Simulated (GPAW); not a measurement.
Consider GeS (Pnma).

```cif
data_structure
_symmetry_space_group_name_H-M 'P 1'
_symmetry_Int_Tables_number 1
_cell_length_a 10.4810
_cell_length_b 3.6460
_cell_length_c 4.2990
_cell_angle_alpha 90.000
_cell_angle_beta 90.000
_cell_angle_gamma 90.000
_cell_volume 164.28
loop_
_atom_site_label
_atom_site_type_symbol
_atom_site_fract_x
_atom_site_fract_y
_atom_site_fract_z
_atom_site_occupancy
Ge1 Ge 0.87790 0.75000 0.87230 1
Ge2 Ge 0.62210 0.25000 0.37230 1
Ge3 Ge 0.37790 0.75000 0.62770 1
Ge4 Ge 0.12210 0.25000 0.12770 1
S5 S 0.15050 0.75000 0.49770 1
S6 S 0.34950 0.25000 0.99770 1
S7 S 0.65050 0.75000 0.00230 1
S8 S 0.84950 0.25000 0.50230 1
```

Absorber: atom 1, with 2 S at 2.44 Å and 1 S at 2.45 Å (distorted pyramidal, site symmetry m). Method: GPAW, PBE, full core hole (charged cell), 16-atom cell with 5.6 Å between holes, 5×5×3 k points, dipole transitions, Gaussian full width 1.96 eV up to 4 eV, rising linearly to 3.5 eV at 25 eV.

**Question.** Where do the maxima of the Ge K edge fall?

Main maxima up to 29 eV above the zero (height): 1.0 eV (3.20) and 15.0 eV (0.80). A K edge sees empty p states on the absorber. 

The Ge K spectrum (energy from the lowest empty level; intensity scaled to a mean of 1 over the first 20 eV; polarised curves are means over the symmetry-equivalent atoms):

```
E (eV)  isotropic  ε ∥ x  ε ∥ y  ε ∥ z
 -2.00       0.04   0.03   0.04   0.05
 -1.25       0.31   0.23   0.34   0.36
 -0.50       1.21   1.01   1.27   1.33
  0.25       2.52   2.34   2.52   2.70
  1.00       3.20   3.06   3.18   3.37
  1.75       2.83   2.62   3.03   2.83
  2.50       2.03   1.98   2.28   1.82
  3.25       1.37   1.52   1.43   1.15
  4.00       0.98   1.17   0.91   0.86
  4.75       0.72   0.86   0.61   0.69
  5.50       0.53   0.58   0.47   0.53
  6.25       0.44   0.45   0.46   0.42
  7.00       0.47   0.51   0.50   0.41
  7.75       0.54   0.61   0.53   0.48
  8.50       0.60   0.65   0.56   0.59
  9.25       0.63   0.61   0.60   0.67
 10.00       0.65   0.56   0.66   0.72
 10.75       0.68   0.56   0.73   0.75
 11.50       0.72   0.61   0.78   0.77
 12.25       0.76   0.69   0.81   0.77
 13.00       0.78   0.76   0.81   0.77
 13.75       0.79   0.79   0.81   0.79
 14.50       0.80   0.78   0.81   0.81
 15.25       0.80   0.77   0.81   0.82
 16.00       0.79   0.77   0.80   0.78
 16.75       0.76   0.78   0.77   0.72
 17.50       0.73   0.78   0.74   0.68
 18.25       0.72   0.78   0.72   0.67
 19.00       0.73   0.79   0.72   0.67
 19.75       0.73   0.78   0.73   0.68
 20.50       0.73   0.77   0.75   0.69
 21.25       0.74   0.75   0.76   0.72
 22.00       0.74   0.73   0.75   0.74
 22.75       0.74   0.72   0.74   0.76
 23.50       0.73   0.72   0.71   0.75
 24.25       0.72   0.72   0.70   0.74
 25.00       0.72   0.72   0.69   0.74
 25.75       0.72   0.71   0.68   0.76
 26.50       0.72   0.71   0.67   0.79
 27.25       0.72   0.71   0.65   0.80
 28.00       0.71   0.71   0.63   0.79
 28.75       0.69   0.70   0.62   0.76
 29.50       0.67   0.68   0.61   0.72
```

The script folds with a Gaussian, whereas the core hole's own line is a Lorentzian, so the onset is too steep and the first peak too high. The holes are only 5.6 Å apart, so the shape is probably not converged with cell size; no larger cell was run here. Lifetime broadening is put in by hand, and intensities beyond about 20 eV depend on it and on the partial waves; weight that the partial waves miss at high energy is lost. The structure is a published determination, not relaxed.

Measured cost of the runs behind these results (GPAW, PBE, GeS, cutoff 430 eV), all on 4 MPI ranks of Arm Neoverse V1, shared host:

| run | atoms | k-mesh | spectrum's k-mesh | empty bands | core hole | wall time |
| --- | --- | --- | --- | --- | --- | --- |
| SCF | 8 | 3×7×6 | – | – | – | 35 s |
| core-level spectrum | 16 | 3×3×2 | 5×5×3 | 198 | FCH | 7.6 min |

[Banner, clock and machine lines of the logs are left out without a mark of their own.]

[Logs are printed without paths, hosts, clocks, repeated set-up lines and the standing remarks that a program may print on its own settings, such as how far it seeks lower states.]

[Hosts, paths, dates, database ids (printed as entryN), source tags and the programs' standing remarks are cut or masked in the printed files.]

[Lists of maxima count a maximum above −3 eV only where it reaches 4 % of the highest in the window and stands out from its surroundings by 2 % of it (1.5 % where it reaches 55 %); shoulders and weaker maxima are passed over, and of the rest the first, up to two pre-edge ones and the few strongest are named.]
